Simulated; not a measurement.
# Ba2ZnF6 (I4/mmm): the host for defect calculations

Before any defect goes in: Ba2ZnF6 (I4/mmm) at rest, and how it screens a charge.

Method: plane-wave PAW DFT, PBEsol; relaxation of the host's cell and atoms; PAW set soft_1, in the first sound run; inputs show where later runs differ.

### Step 1. Starting point

It takes space group I4/mmm (No. 139, tetragonal). The conventional cell has a = 4.200 Å, b = 4.200 Å, c = 16.339 Å, α = 90.00°, β = 90.00°, γ = 90.00°. Ba has 12 F at 2.64 to 3.25 Å nearest. Nearest to Zn lie 6 F at 1.97 to 2.10 Å. F has 1 Zn at 1.97 Å and 4 Ba at 3.01 Å nearest. Nearest to F lie 2 Zn at 2.10 Å and 4 Ba at 3.25 Å. F has 4 Ba at 2.64 Å nearest. Farther neighbours and most contacts between anions are not listed.

### Step 2. Host cell relaxation

Cell and atoms are relaxed together, until forces and stress fall under their thresholds.

The input, cell/input.yaml:

```yaml
crystal:
  lattice:
    - [-2.100207, 2.100207, 8.169416]
    - [2.100207, -2.100207, 8.169416]
    - [2.100207, 2.100207, -8.169416]
  atoms:
    - { symbol: Ba, position: [0.848186, 0.848186, 0.0] }
    - { symbol: Ba, position: [0.151814, 0.151814, 0.0] }
    - { symbol: Zn, position: [0.5, 0.5, 0.0] }
    - { symbol: F, position: [0.620636, 0.620636, 0.0] }
    - { symbol: F, position: [0.379364, 0.379364, 0.0] }
    - { symbol: F, position: [0.5, 0.0, 0.5] }
    - { symbol: F, position: [0.25, 0.75, 0.5] }
    - { symbol: F, position: [0.75, 0.25, 0.5] }
    - { symbol: F, position: [0.0, 0.5, 0.5] }
basis:
  ecutwfc: 420
  xc_grid: 2
hamiltonian:
  xc: pbesol
  pseudopotentials: { kind: paw, paw: { folder: soft_1 }, xc_functional: pbe }
kpoints:
  mp_grid: { grid: [9, 9, 9] }
scf:
  occupations: { method: fixed }
  max_iter: 100
relax:
  f_tol: 0.005
  max_steps: 60
  cell: {}
output:
  forces: true
  stress: true
checkpoint:
  write: "../cell.run"
  compress: false
  write_wavefunctions: false
  write_every: 100000
```

The run is started by

```sh
> dft run input.yaml --threads 4 --pin off --max-ram 15073MiB --backend cpu --events-out ev --progress --plain --runs-dir out
```

Numbers of over 12 decimals in the logs are rounded to 6 here.

The program printed:

```text
[... repeated set-up lines and file paths are left out, and long positions are rounded to six places ...]
basis.fft_grid_basis auto: the FFT boxes are laid along the combinations [[1, 0, 1], [0, 1, 1], [0, 0, 1]] of the cell's own vectors, 4.200, 4.200 and 8.693 Å long. The dense box has 30×30×60 points. [...]
Engine: dft, aarch64-unknown-linux-gnu
Pseudopotentials: kind: paw
Pseudopotential: Ba, paw, valence charge 10, recommended cutoff 420 eV (normal), soft_1/Ba.paw
Pseudopotential: Zn, paw, valence charge 12, recommended cutoff 420 eV (normal), soft_1/Zn.paw
Pseudopotential: F, paw, valence charge 7, recommended cutoff 420 eV (normal), soft_1/F.paw
Functional definition: PBEsol
  exchange = pbesol_x
  correlation = pbesol_c
Crystal: 9 atoms, lattice volume = 144.137 Å³
Basis set: ecut = 420 eV, 2823 PW (Γ), FFT grids on a1+a3, a2+a3, a3, exchange–correlation on 60×60×120 points (8 copies of the dense FFT grid, shifted against one another)
Bands: 46, of which v1, the nominal top of the filled ones, is band 37 counted from 1 (36 counted from 0)
Symmetry: 16 space group operations
Space group: I4/mmm (ITA 139), of the structure as read, at distance tolerance 5.2e-5 Å
k-points: 75 of 729
Non-local potential: Ba, projectors of the file, l = 0: 3, l = 1: 2, l = 2: 2, l = 3: 2
Non-local potential: Zn, projectors of the file, l = 0: 2, l = 1: 2, l = 2: 3, l = 3: 1
Non-local potential: F, projectors of the file, l = 0: 2, l = 1: 2, l = 2: 1
PAW form: soft (Blöchl's): semilocal exchange-correlation on the pseudo side does not see the compensation charge
PAW frozen core: Ba, regenerated for the run's functional, and the local potential with it (the file was generated under x = pbe(κ = 0.804, μ = 0.219515), c = pbe(β = 0.066725))
PAW frozen core: Zn, regenerated for the run's functional, and the local potential with it (the file was generated under x = pbe(κ = 0.804, μ = 0.219515), c = pbe(β = 0.066725))
PAW frozen core: F, regenerated for the run's functional, and the local potential with it (the file was generated under x = pbe(κ = 0.804, μ = 0.219515), c = pbe(β = 0.066725))
PAW one-centre angular grid: Ba, 194 points (default); XC on 64 Gauss nodes
PAW one-centre angular grid: Zn, 590 points (default); XC on 64 Gauss nodes
PAW one-centre angular grid: F, 110 points (default); XC on 64 Gauss nodes
Initial density: superposition of atomic densities (chi_scale 0.1, normalization cell, long waves kept (reshape's long-wave potential 0.05 eV rms))
Initial wavefunctions: pseudopotential atomic-orbital guess
Functional: x = pbesol(κ = 0.804, μ = 0.123457), c = pbesol(β = 0.046)
SCF iter   1: F=—  HF=-19832.637241 eV  |F-HF|=—  |Δ(HF+E_count)|=         —  Δρ=1.76e-1  dr2=3.66e1  ethr=3.10e-3  ⟨swp⟩=6.6  Hψ=15158  notcnv=0  defer=426
preconditioner: auto → Resta (q_TF=auto, 2.441 Å⁻¹)  ε∞=4.9  [insulator: Δε(μ)=2.578 eV  Ē_g=13.081 eV  n_scr=42 (ndim 8)  ℏωp=25.9 eV  f_vac=0.000  ε∞_Penn≈4.9]
SCF iter   2: F=—  HF=-19823.667815 eV  |F-HF|=—  |Δ(HF+E_count)|=    8.97e0  Δρ=5.91e-2  dr2=3.47e0  ethr=3.10e-3  ⟨swp⟩=4.0  Hψ=9454  notcnv=0  defer=375
SCF iter   3: F=—  HF=-19822.800738 eV  |F-HF|=—  |Δ(HF+E_count)|=   8.67e-1  Δρ=2.12e-2  dr2=1.10e0  ethr=3.10e-3  ⟨swp⟩=2.0  Hψ=6546  notcnv=0  defer=338
automatic band count: iteration 3 solves 45 bands in place of 46: the levels show a gap, and the empty bands left out lie too high to hold charge; the band table lists the bands solved (type scf.n_extra_bands for more)
SCF iter   4: F=—  HF=-19822.455316 eV  |F-HF|=—  |Δ(HF+E_count)|=   3.45e-1  Δρ=1.03e-2  dr2=1.46e-1  ethr=1.48e-3  ⟨swp⟩=3.2  Hψ=6601  notcnv=0  defer=334
automatic band count: iteration 4 solves 44 bands in place of 45: the levels show a gap, and the empty bands left out lie too high to hold charge; the band table lists the bands solved (type scf.n_extra_bands for more)
SCF iter   5: F=—  HF=-19822.430298 eV  |F-HF|=—  |Δ(HF+E_count)|=   2.50e-2  Δρ=4.98e-3  dr2=3.07e-2  ethr=1.97e-4  ⟨swp⟩=3.2  Hψ=5581  notcnv=0  defer=371
SCF iter   6: F=—  HF=-19822.411816 eV  |F-HF|=—  |Δ(HF+E_count)|=   1.85e-2  Δρ=1.47e-3  dr2=2.08e-3  ethr=4.14e-5  ⟨swp⟩=3.4  Hψ=5994  notcnv=0  defer=299
automatic band count: iteration 6 solves 43 bands in place of 44: the levels show a gap, and the empty bands left out lie too high to hold charge; the band table lists the bands solved (type scf.n_extra_bands for more)
SCF iter   7: F=—  HF=-19822.412946 eV  |F-HF|=—  |Δ(HF+E_count)|=   1.13e-3  Δρ=5.93e-4  dr2=5.14e-4  ethr=2.81e-6  ⟨swp⟩=2.8  Hψ=6127  notcnv=0  defer=300
SCF iter   8: F=—  HF=-19822.413027 eV  |F-HF|=—  |Δ(HF+E_count)|=   8.09e-5  Δρ=5.62e-4  dr2=2.69e-4  ethr=6.94e-7  ⟨swp⟩=2.3  Hψ=6063  notcnv=0  defer=300
SCF iter   9: F=—  HF=-19822.412959 eV  |F-HF|=—  |Δ(HF+E_count)|=   6.81e-5  Δρ=8.57e-5  dr2=9.86e-6  ethr=3.64e-7  ⟨swp⟩=2.0  Hψ=5826  notcnv=0  defer=261
SCF iter  10: F=—  HF=-19822.412943 eV  |F-HF|=—  |Δ(HF+E_count)|=   1.55e-5  Δρ=2.81e-5  dr2=8.37e-7  ethr=1.33e-8  ⟨swp⟩=2.0  Hψ=5467  notcnv=0  defer=108
automatic band count: iteration 10 solves 42 bands in place of 43: the levels show a gap, and the empty bands left out lie too high to hold charge; the band table lists the bands solved (type scf.n_extra_bands for more)
SCF iter  11: F=—  HF=-19822.412944 eV  |F-HF|=—  |Δ(HF+E_count)|=   4.25e-7  Δρ=2.67e-5  dr2=6.40e-7  ethr=1.13e-9  ⟨swp⟩=2.0  Hψ=5603  notcnv=0  defer=112
SCF iter  12: F=-19822.412944 eV  HF=-19822.412944 eV  |F-HF|=1.76e-8  |Δ(HF+E_count)|=   1.32e-7  Δρ=5.47e-6  dr2=4.87e-8  ethr=1.35e-10  ⟨swp⟩=3.0  Hψ=13733  notcnv=0
SCF 1 converged in 12 iterations: F = -19822.412944 eV  dr2 = 4.87e-8
  greatest PAW one-centre occupation: 0.994 electrons in one spin orbital (limit 2), on the Zn atom at site 2 (counted from 0), in its partial waves of l = 2
relax step   1: F+E_penalty+E_count = -19822.41294365 eV  Δ(F+E_penalty+E_count) = +0.000e0 eV  max|allowed force component| = 2.816e-1 eV/Å  Δτ_max = 0.0000 Å  P = -4.711 GPa  Ω = 144.137 Å³  (12 SCF iters, dr2 threshold 1.00e-7 eV, accepted)
[... the SCF cycles and remarks between the steps are left out from here to the last step ...]
relax step   2: F+E_penalty+E_count = -19822.54281946 eV  Δ(F+E_penalty+E_count) = -1.299e-1 eV  max|allowed force component| = 5.095e-1 eV/Å  Δτ_max = 0.0830 Å  P = +1.632 GPa  Ω = 131.508 Å³  energy of the carried Pulay correction = +2.918e-2 eV  (9 SCF iters, dr2 threshold 9.00e-7 eV, accepted)
relax step   3: F+E_penalty+E_count = -19822.57106429 eV  Δ(F+E_penalty+E_count) = -2.824e-2 eV  max|allowed force component| = 3.128e-1 eV/Å  Δτ_max = 0.0715 Å  P = -0.353 GPa  Ω = 133.510 Å³  energy of the carried Pulay correction = +2.438e-2 eV  (7 SCF iters, dr2 threshold 9.00e-7 eV, accepted)
relax step   4: F+E_penalty+E_count = -19822.57044179 eV  Δ(F+E_penalty+E_count) = +6.225e-4 eV  max|allowed force component| = 1.734e-1 eV/Å  Δτ_max = 0.0513 Å  P = -0.469 GPa  Ω = 135.937 Å³  energy of the carried Pulay correction = +1.865e-2 eV  (7 SCF iters, dr2 threshold 9.00e-7 eV, accepted)
relax step   5: F+E_penalty+E_count = -19822.58205217 eV  Δ(F+E_penalty+E_count) = -1.161e-2 eV  max|allowed force component| = 4.955e-3 eV/Å  Δτ_max = 0.0280 Å  P = -0.027 GPa  Ω = 134.219 Å³  energy of the carried Pulay correction = +2.270e-2 eV  (6 SCF iters, dr2 threshold 9.00e-7 eV, accepted)
relax step   6: F+E_penalty+E_count = -19822.58220258 eV  Δ(F+E_penalty+E_count) = -1.504e-4 eV  max|allowed force component| = 4.876e-3 eV/Å  Δτ_max = 0.0017 Å  P = +0.007 GPa  Ω = 134.177 Å³  energy of the carried Pulay correction = +2.279e-2 eV  (6 SCF iters, dr2 threshold 7.56e-9 eV, accepted)
relax step   7: F+E_penalty+E_count = -19822.56714689 eV  Δ(F+E_penalty+E_count) = +1.506e-2 eV  max|allowed force component| = 3.195e-3 eV/Å  Δτ_max = 0.0000 Å  P = -0.218 GPa  Ω = 134.177 Å³  stress off target by 2.21e-1 GPa  SCF on the basis re-selected at this cell (its energy is not comparable with the rows above)  (8 SCF iters)
relax step   8: F+E_penalty+E_count = -19822.56847241 eV  Δ(F+E_penalty+E_count) = -1.326e-3 eV  max|allowed force component| = 2.544e-3 eV/Å  Δτ_max = 0.0024 Å  P = +0.001 GPa  Ω = 133.738 Å³  energy of the carried Pulay correction = +1.021e-3 eV  (6 SCF iters, dr2 threshold 1.23e-7 eV, accepted)
iter 1 solved again at ethr=3.29e-7 eV; its pass at ethr=3.10e-3 eV (dr2=2.44e-4 eV) is discarded
SCF iter   1: F=—  HF=-19822.567403 eV  |F-HF|=—  |Δ(HF+E_count)|=         —  Δρ=2.86e-5  dr2=1.79e-7  ethr=3.29e-7  ⟨swp⟩=3.0  Hψ=21883  notcnv=0  defer=525
eigensolver tolerance schedule: the retry pair's looser diagonalisation over-reported the residual by 1359.39 of it (diagonalisation noise at 0.17 of the residual, at the tolerance the schedule requests for it); [...]
SCF iter   2: F=—  HF=-19822.567415 eV  |F-HF|=—  |Δ(HF+E_count)|=   1.18e-5  Δρ=1.52e-5  dr2=1.10e-7  ethr=2.42e-10  ⟨swp⟩=2.5  Hψ=6155  notcnv=0  defer=482
SCF iter   3: F=—  HF=-19822.567415 eV  |F-HF|=—  |Δ(HF+E_count)|=   9.26e-9  Δρ=5.97e-6  dr2=9.02e-9  ethr=1.48e-10  ⟨swp⟩=2.0  Hψ=4885  notcnv=0  defer=482
SCF iter   4: F=—  HF=-19822.567415 eV  |F-HF|=—  |Δ(HF+E_count)|=   2.34e-9  Δρ=1.03e-6  dr2=7.96e-10  ethr=1.22e-11  ⟨swp⟩=2.0  Hψ=4892  notcnv=0  defer=482
SCF iter   5: F=—  HF=-19822.567415 eV  |F-HF|=—  |Δ(HF+E_count)|=  1.46e-11  Δρ=5.61e-7  dr2=2.07e-10  ethr=1.08e-12  ⟨swp⟩=2.0  Hψ=5497  notcnv=0  defer=482
SCF iter   6: F=-19822.567415 eV  HF=-19822.567415 eV  |F-HF|=0.00e0  |Δ(HF+E_count)|=  1.86e-10  Δρ=1.77e-7  dr2=2.93e-11  ethr=1.00e-12  ⟨swp⟩=4.7  Hψ=11470  notcnv=0
SCF 9 converged in 6 iterations: F = -19822.567415 eV  dr2 = 2.93e-11
relax step   9: F+E_penalty+E_count = -19822.56741481 eV  Δ(F+E_penalty+E_count) = +1.058e-3 eV  max|allowed force component| = 2.371e-3 eV/Å  Δτ_max = 0.0000 Å  P = -0.008 GPa  Ω = 133.738 Å³  stress off target by 9.46e-3 GPa  SCF on the basis re-selected at this cell (its energy is not comparable with the rows above)  (6 SCF iters)
basis re-selected at this cell: Δ(F+E_penalty+E_count) = +1.058e-3 eV, ΔP = -0.009 GPa vs the last step (what re-selecting the basis moved, of the pressure what is left beyond the Pulay correction that the steps carried, after the strain that the cell walked [...]
SCF converged after 6 iterations
Free energy (F): -19822.567415 eV
Harris-Foulkes:  -19822.567415 eV  (|F-HF|=0.00e0)
Internal energy: -19822.567415 eV  (E = F + TS)
E sigma→0 (E₀):  -19822.567415 eV
Fermi energy:    5.753686 eV
--- Per-component energies (eV) ---
  E_band       = -143.770117
  E_kinetic    = 1651.089366
  E_local      = -6246.690643  (includes V_loc(G=0)·N_el)
  E_nonlocal   = 1543.682662
  E_hartree    = 2376.570915
  E_xc         = -927.980461
  E_vxc        = -897.745814  (∫ρ·V_xc dr)
  E_paw        = -13272.769806  (= ΣΔE_a)
  E_vpaw       = -947.251483  (= ΣTr[D̂ρ^β])
  E_aug_tail   = 0.004035  (compensation charges beyond the density's cutoff)
  E_ewald      = -4947.828369
  E_core_change = 1.354887  (= ΣΔE_core)
  E_smearing   = -0.000000  (= −TS)
  E_closure    = 0.000000  (closes the sum)
  Σ components = -19822.567415   (vs F -19822.567415, Δ=0.00e0)
--- Forces (eV/Å), atoms counted from 1 ---
  atom   1  Ba     0.00000000     0.00000000    -0.00098377
  atom   2  Ba    -0.00000000     0.00000000     0.00098377
  atom   3  Zn     0.00000000     0.00000000     0.00000000
  atom   4  F      0.00000000    -0.00000000     0.00237056
  atom   5  F      0.00000000    -0.00000000    -0.00237056
  atom   6  F      0.00000000     0.00000000    -0.00000000
  atom   7  F     -0.00000000    -0.00000000     0.00000000
  atom   8  F     -0.00000000    -0.00000000     0.00000000
  atom   9  F      0.00000000     0.00000000    -0.00000000
  max |Σ_I F_I| component: 4.34e-19 eV/Å
--- Stress (GPa, compression-positive) ---
       -0.009460       0.000000       0.000000
        0.000000      -0.009460       0.000000
        0.000000      -0.000000      -0.005644
  P = ⅓ Tr σ = -0.0082 GPa (-0.082 kbar)
--- Relaxed structure (7 steps of the walk, 7 accepted, 2 SCFs on fresh bases) ---
  F+E_penalty+E_count = -19822.56741481 eV   max|allowed force component| = 2.371e-3 eV/Å   (the final SCF, on the basis selected at the relaxed cell)
  cell:  # Å, volume = 133.7383 Å³
    - [-2.053899, 2.053899, 7.925701]
    - [2.053899, -2.053899, 7.925701]
    - [2.053899, 2.053899, -7.925701]
  atoms:
    - { symbol: Ba, position: [0.848841, 0.848841, 0] }
    - { symbol: Ba, position: [0.151159, 0.151159, 0] }
    - { symbol: Zn, position: [0.5, 0.5, 0] }
    - { symbol: F, position: [0.622355, 0.622355, 0] }
    - { symbol: F, position: [0.377645, 0.377645, 0] }
    - { symbol: F, position: [0.5, 0, 0.5] }
    - { symbol: F, position: [0.25, 0.75, 0.5] }
    - { symbol: F, position: [0.75, 0.25, 0.5] }
    - { symbol: F, position: [0, 0.5, 0.5] }
```

It took 59 s on 4 threads of Arm Neoverse V2, shared host; peak memory 0.74 GiB.

The steps of the relaxation:

```
step  energy less that of the first step (eV)  largest force component (eV/Å)  pressure (GPa)  volume (Å³)
   1                                   0.0000                          0.2816           -4.71       144.14
   2                                  -0.1299                          0.5095            1.63       131.51
   3                                  -0.1581                          0.3128           -0.35       133.51
   4                                  -0.1575                          0.1734           -0.47       135.94
   5                                  -0.1691                          0.0050           -0.03       134.22
   6                                  -0.1693                          0.0049            0.01       134.18
   7                                  -0.1542                          0.0032           -0.22       134.18
   8                                  -0.1555                          0.0025            0.00       133.74
  9*                                  -0.1545                          0.0024           -0.01       133.74
```

Relaxation steps marked * repeat the geometry before them on a plane-wave basis chosen anew for their cell, so energy and pressure can jump there. The log counts 2 steps on a newly chosen plane-wave basis, not all of them marked here; energy and pressure can jump at such steps.

Forces are held to the 16 operations that the run works with; a distortion that breaks them can't arise in this run.

```
conventional cell, symmetrised  before   after  change
                         a (Å)   4.200   4.108  -2.2 %
                         b (Å)   4.200   4.108  -2.2 %
                         c (Å)  16.339  15.851  -3.0 %
              volume (Å³/atom)   16.02   14.86  -7.2 %
```

The atoms that moved most (Å, as changes of fractional coordinates times the final cell):

```
atom     dx     dy      dz  length
  F4  0.000  0.000   0.027   0.027
  F5  0.000  0.000  -0.027   0.027
 Ba2  0.000  0.000  -0.010   0.010
 Ba1  0.000  0.000   0.010   0.010
```

Numbers from this step:

| Property | Result |
| --- | --- |
| pressure | -0.008188 GPa |

The relaxation ends with a largest force component of 0.0024 eV/Å and a pressure of -0.01 GPa.

(Part 1 of 3 ends here.)

[Logs are printed without paths, hosts, clocks, repeated set-up lines and the standing remarks that a program may print on its own settings, such as how far it seeks lower states.]

[Hosts, paths, dates, database ids (printed as entryN), source tags and the programs' standing remarks are cut or masked in the printed files.]

[Runs of the host that timed out are not shown.]

[For some hosts the program warned that the k-mesh of the response run may be too coarse for force constants and the static dielectric constant; such warnings are not always shown.]
